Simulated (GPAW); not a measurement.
# How little is enough? Convergence of the optics of ZnS (Wurtzite-2H)

Aim: the k-mesh of the sum at mesh points that the static response and the spectrum of ZnS (Wurtzite-2H) need.

Program: GPAW 26.7.0. Level of theory: DFT, PBE, plane-wave PAW (GPAW data sets), scalar-relativistic, RPA, optical limit. Results are calculated unless marked as measured.

The database entry behind the starting cell differs from later determinations by our own check (about 0.4 % short), so it need not match the best structure at ambient conditions.

## 1. Set-up

The structure is hexagonal, space group P6_3mc (No. 186). The conventional cell has a = 3.811 Å, b = 3.811 Å, c = 6.234 Å, α = 90.00°, β = 90.00°, γ = 120.00°. Zn has 4 S at 2.31 to 2.40 Å nearest. Nearest to S lie 4 Zn at 2.31 to 2.40 Å. Farther neighbours and most contacts between anions are not listed.

## 2. Ground state

The self-consistent density comes first; it also tells whether there is a gap, which decides the occupations and the need for a Drude term.

Input file gs.py:

```python
from ase import Atoms
from ase.dft.bandgap import bandgap
from gpaw import GPAW, PW, FermiDirac

atoms = Atoms(['Zn', 'Zn', 'S', 'S'],
              cell=[[3.810999999987, 0.000000000000, 0.000000000000],
                    [-1.905499999994, 3.300422813811, 0.000000000000],
                    [0.000000000000, 0.000000000000, 6.234000000000]],
              scaled_positions=[[0.666666666667, 0.333333333333, 0.500000000000],
                                [0.333333333333, 0.666666666667, 0.000000000000],
                                [0.666666666667, 0.333333333333, 0.885000000000],
                                [0.333333333333, 0.666666666667, 0.385000000000]],
              pbc=[True, True, True])
atoms.calc = GPAW(mode=PW(550), xc='PBE', kpts={'size': (9, 9, 4), 'gamma': True},
                  occupations=FermiDirac(0.05), maxiter=150, txt='gs.txt')
print('energy (eV)', atoms.get_potential_energy())
print('Fermi level (eV)', atoms.calc.get_fermi_level())
print('valence electrons', atoms.calc.get_number_of_electrons())
print('gap (eV)', bandgap(atoms.calc, output=None)[0])
print('direct gap (eV)', bandgap(atoms.calc, direct=True, output=None)[0])
atoms.calc.write('gs.gpw')
```

On the command line:

```console
$ OMP_NUM_THREADS=1 python gs.py
```

Numbers of over 12 decimals in the logs are rounded to 6 here.

The program printed:

```text
__  _  _
 | _ |_)|_||  |
 |__||  | ||/\| - 26.7.0

Versions:
  Python: 3.12.14
  ASE:    3.29.0
  Numpy:  2.5.5
  Scipy:  1.18.1
  Libxc:  7.0.0

Input parameters:
  mode=PW(ecut=550.0),
  kpts=MonkhorstPack(size=(9, 9, 4), gamma=True),
  maxiter=150,
  occupations=Occupations(name='fermi-dirac', width=0.05, fixmagmom=False),
  xc=XC(name='PBE')

Diagonalizing LCAO Hamiltonian
Converting LCAO to pw mode

            S

[...]
|         10 |        -1.971 |     2.000 |
|         11 |        -1.813 |     2.000 |
[...]
|         24 |        11.401 |     0.000 |
|         25 |        13.116 |     0.000 |

Gap: 2.243 eV
Transition (v -> c):
  (s=0, k=0, n=17, [0.00, 0.00, 0.00]) -> (s=0, k=0, n=18, [0.00, 0.00, 0.00])
No difference between direct/indirect transitions

--- standard output ---
energy (eV) -13.801710
Fermi level (eV) 4.765166
valence electrons 36.0
gap (eV) 2.243011
direct gap (eV) 2.243011
[key lines of the parts left out:]
Converged in 10 steps
Free energy:     -13.801710
dipole moment: (-0.000004, 0.000003, -7.469505)  # |e|*Ang
```

Run time: 53 s. Hardware: 1 thread of Arm Neoverse V1, shared host; peak memory 0.21 GiB.

There is a gap, 2.24 eV on this mesh (points off the mesh can give less), so no carriers' term is needed.

## 3. Bands for the response

At the fixed density, many empty bands are solved on the mesh of the response, since the spectrum sums over them.

Input file nscf.py:

```python
from ase.dft.bandgap import bandgap
from gpaw import GPAW, FermiDirac

calc = GPAW('gs.gpw').fixed_density(kpts={'size': (12, 12, 6), 'gamma': True}, nbands=67, convergence={'bands': 61},
                                    occupations=FermiDirac(0.001), txt='nscf.txt')
print('gap (eV)', bandgap(calc, output=None)[0])
print('direct gap (eV)', bandgap(calc, direct=True, output=None)[0])
print('top band over the Fermi level (eV)', min(calc.get_eigenvalues(kpt=k)[60] for k in range(len(calc.get_ibz_k_points()))) - calc.get_fermi_level())
calc.write('full.gpw', mode='all')
```

On the command line:

```console
$ OMP_NUM_THREADS=1 python nscf.py
```

The program printed:

```text
Diagonalizing LCAO Hamiltonian
Converting LCAO to pw mode
convergence criteria:
- Maximum integral of absolute [eigenst]ate change: 4e-08 eV^2 / valence electron
maximum number of iterations: 150

SCF iterations
|iter     |      energy | eigst |  dens |
|iter:   1||             | +4.00 |       |
|iter:   2||             | +2.76 |       |
|iter:   3||             | +1.97 |       |
[...]
|iter:  18||             | -7.04 |       |
|iter:  19||             | -7.30 |       |
|iter:  20||             | -7.55c|       |
SCF steps: 20
  __  _  _
 | _ |_)|_||  |
 |__||  | ||/\| - 26.7.0

Versions:
  Python: 3.12.14
  ASE:    3.29.0
  Numpy:  2.5.5
  Scipy:  1.18.1
  Libxc:  7.0.0

Input parameters:
  mode=PW(ecut=550.0),
  convergence={'bands': 61},
  gpts=array([21, 21, 35]),
  kpts=MonkhorstPack(size=(12, 12, 6), gamma=True),
  maxiter=150,
  nbands=67,
  occupations=Occupations(name='fermi-dirac', width=0.001, fixmagmom=False),
  parallel={},
  xc=XC(name='PBE')

--- standard output ---
gap (eV) 2.243011
direct gap (eV) 2.243011
top band over the Fermi level (eV) 30.939124
```

The job ended after 8.9 min (1 thread; peak memory 0.46 GiB).

## 4. Dielectric function, RPA

Local fields let the induced charge screen the field inside the cell, which as a rule lowers ε, most along directions where the density is uneven.

Input file df.py:

```python
from gpaw.response.df import DielectricFunction

df = DielectricFunction('full.gpw', frequencies={'type': 'nonlinear', 'domega0': 0.03, 'omega2': 8},
                        ecut=70,
                        eta=0.12,
                        nbands=61,
                        txt='df.txt')
for direction in ['x', 'z']:
    df.get_dielectric_function(xc='RPA', direction=direction, filename=f'df_{direction}.csv')
```

On the command line:

```console
$ OMP_NUM_THREADS=1 python df.py
```

The program printed:

```text
Using integrator: PointIntegrator
NonLinearFrequencyDescriptor(from 0.000 to 48.339 eV, 461 points)
Nonperiodic BCs:  [False False False]
Using integrator: PointIntegrator
NonLinearFrequencyDescriptor(from 0.000 to 48.339 eV, 461 points)
Nonperiodic BCs:  [False False False]

Calculating chi0 body with:
    Ground state adapter containing:
    Number of spins: 1
    Number of kpoints: 864
    Number of irreducible kpoints: 100
    Number of completely occupied states: 18
    Number of partially occupied states: 18

    Linear response parametrization:
    q_c: [0.0, 0.0, 0.0]
[...]
Calculating chi0 optical extensions with:
    Ground state adapter containing:
    Number of spins: 1
    Number of kpoints: 864
    Number of irreducible kpoints: 100
    Number of completely occupied states: 18
    Number of partially occupied states: 18

    Linear response parametrization:
    Number of frequency points: 461
    Planewave cutoff: 70.0
    Number of bands: 61
    Number of planewaves: 99
    Broadening (eta): 0.12
Integrating chi0 head and wings.

Symmetries of q_c:
    Direct symmetries (Uq -> q): 6
    Indirect symmetries (TUq -> q): 6
In total 12 allowed symmetries.

100 groups of equivalent kpoints. 88.425926% reduction.

Integral kind: spectral function wings
```

The job ended after 67 s (1 thread; peak memory 0.47 GiB).

The Im ε has structure finer than the step of the table below, so its rows give means over 0.5 eV, whole bins alone (the curve runs from 0 to 14.0 eV). Peaks (eV: height): E ∥ x 5.27: 9.75, 5.82: 9.52; E ∥ z 5.27: 11.4, 6.93: 7.53.

Values under the direct gap are tails of Lorentzian lines. Table of Im ε by photon energy; means over each step:

```
photon energy (eV)   E ∥ x   E ∥ z
               0.5  0.0181  0.0194
               1.0  0.0400  0.0431
               1.5  0.0749  0.0825
               2.0   0.230   0.274
               2.5   0.586   0.864
               3.0    1.18   0.991
               3.5    1.54    1.81
               4.0    2.75    2.38
               4.5    4.80    5.02
               5.0    6.72    8.74
               5.5    8.35    9.41
               6.0    7.95    7.03
               6.5    7.10    5.74
               7.0    6.92    7.05
               7.5    5.97    5.75
               8.0    4.96    4.54
               8.5    4.68    4.49
               9.0    3.77    3.65
               9.5    3.00    2.87
              10.0    3.10    2.81
              10.5    2.80    2.79
              11.0    2.33    2.20
              11.5    2.02    1.87
              12.0    1.63    1.54
              12.5    1.40    1.44
              13.0    1.25    1.11
              13.5    1.08    1.04
```

## 5. K-mesh of the sum at mesh points

A plain sum over mesh points converges slowly, because sharp features of the joint density of states are sampled at few places.

Edit df.py of step 4 so:

```diff
@@ -7,3 +7,3 @@
                         txt='df.txt')
-for direction in ['x', 'z']:
+for direction in ['x']:
     df.get_dielectric_function(xc='RPA', direction=direction, filename=f'df_{direction}.csv')
```

Each run of this series follows a band step on its own mesh, and only the first axis is run.

```
k-mesh of the sum at mesh points  electronic dielectric constant ε∞ along x  against the last (%)  curve against the last (%)     time  memory (GiB)
                           6×6×2                                      5.875                 +6.98                        32.7     92 s          0.45
                           6×6×3                                      5.776                 +5.17                        21.6  1.7 min          0.45
                           9×9×4                                      5.521                 +0.53                        12.6  4.2 min          0.45
                           9×9×5                                      5.517                 +0.46                        12.8  4.8 min          0.46
                         12×12×6                                      5.491                 +0.00                         0.0   10 min          0.47
```

The curve's departure is the area between Im ε of a run and of the last, over the area under the last, as far as both reach. Times are for 1 thread of Arm Neoverse V1, shared host, the bands' step included.

The Im ε has structure finer than the step of the table below, so its rows give means over 0.25 eV, whole bins alone (the curve runs from 0 to 14.0 eV). Peaks (eV: height): 6×6×2 2.243: 4.17, 3.936: 5.38, 5.270: 19.0, 5.765: 11.4, 7.153: 7.62, 8.269: 6.82; 9×9×4 3.893: 4.14, 4.654: 7.59, 5.367: 9.31, 6.820: 9.00; 12×12×6 5.270: 9.75, 5.816: 9.52.

The runs together. Im ε against photon energy; means over each step:

```
photon energy (eV)   6×6×2    9×9×4  12×12×6
              0.25  0.0133  0.00925  0.00882
              0.50  0.0276   0.0189   0.0180
              0.75  0.0446   0.0297   0.0281
              1.00  0.0669   0.0425   0.0397
              1.25   0.100   0.0589   0.0540
              1.50   0.160   0.0833   0.0734
              1.75   0.308    0.131    0.105
              2.00   0.992    0.306    0.194
              2.25    3.32    0.850    0.443
              2.50    1.17    0.432    0.459
              2.75   0.473    0.503     1.05
              3.00   0.452     1.37    0.981
              3.25   0.735     1.38     1.57
              3.50    2.46     1.08     1.40
              3.75    4.74     2.55     2.18
              4.00    4.28     3.69     2.87
              4.25    1.59     2.62     3.41
              4.50    1.34     4.65     4.99
              4.75    2.66     6.37     5.18
              5.00    7.23     5.94     6.39
              5.25    16.7     8.62     9.19
              5.50    10.5     8.41     7.77
              5.75    10.4     8.70     8.88
              6.00    5.66     8.19     7.90
              6.25    4.07     5.48     6.84
              6.50    5.37     6.07     7.28
              6.75    6.83     8.30     6.87
              7.00    6.89     7.97     7.13
              7.25    6.48     6.92     6.46
              7.50    4.41     6.30     5.99
              7.75    4.36     5.41     5.26
              8.00    4.29     4.56     4.92
              8.25    6.12     4.04     4.89
              8.50    5.44     4.00     4.71
              8.75    5.63     4.25     4.33
              9.00    4.97     4.42     3.82
              9.25    2.87     3.51     3.17
              9.50    2.47     3.41     2.94
              9.75    2.45     2.61     3.07
             10.00    2.95     2.79     3.17
             10.25    3.05     2.80     2.87
             10.50    3.99     3.09     2.86
             10.75    3.32     2.80     2.54
             11.00    2.26     2.71     2.33
             11.25    1.78     2.08     2.18
             11.50    1.53     1.73     2.05
             11.75    1.38     1.61     1.78
             12.00    1.23     1.65     1.61
             12.25    1.13     1.49     1.52
             12.50    1.13     1.32     1.41
             12.75    1.32     1.30     1.25
             13.00    1.40     1.27     1.25
             13.25    1.53     1.23     1.23
             13.50    1.43     1.21     1.07
             13.75    1.16    0.996    0.962
```

From 9×9×4 on, the result stays within 1 % of the last run, at 42 % of its time. The curve still moves by 13 % between the last two runs.

## 6. What came out

```json
{
 "k-mesh of the sum at mesh points": "9×9×4 (5.521, 4.2 min)"
}
```

In words: Settings that hold the static response within 1 %: k-mesh of the sum at mesh points: 9×9×4. The cheapest run is off by 7.0 %. The other settings weren't varied here. Convergence concerns the numerics only. Excitons and phonon-assisted transitions are missing; PBE gaps are as a rule too small, which pulls the onset down and ε∞ up. The sum runs over mesh points, so small or evenly spaced maxima can still be ripples of the mesh. In this version of GPAW the matrix elements of the optical limit are incomplete, which can lower ε − 1 by up to a tenth where first-row anions or d states rule, and shift it by more in d metals.

[Machine, clock and banner lines and Python warnings are left out of the logs.]

[Logs are printed without paths, hosts, clocks, repeated set-up lines and the standing remarks that a program may print on its own settings, such as how far it seeks lower states.]

[Hosts, paths, dates, database ids (printed as entryN), source tags and the programs' standing remarks are cut or masked in the printed files.]
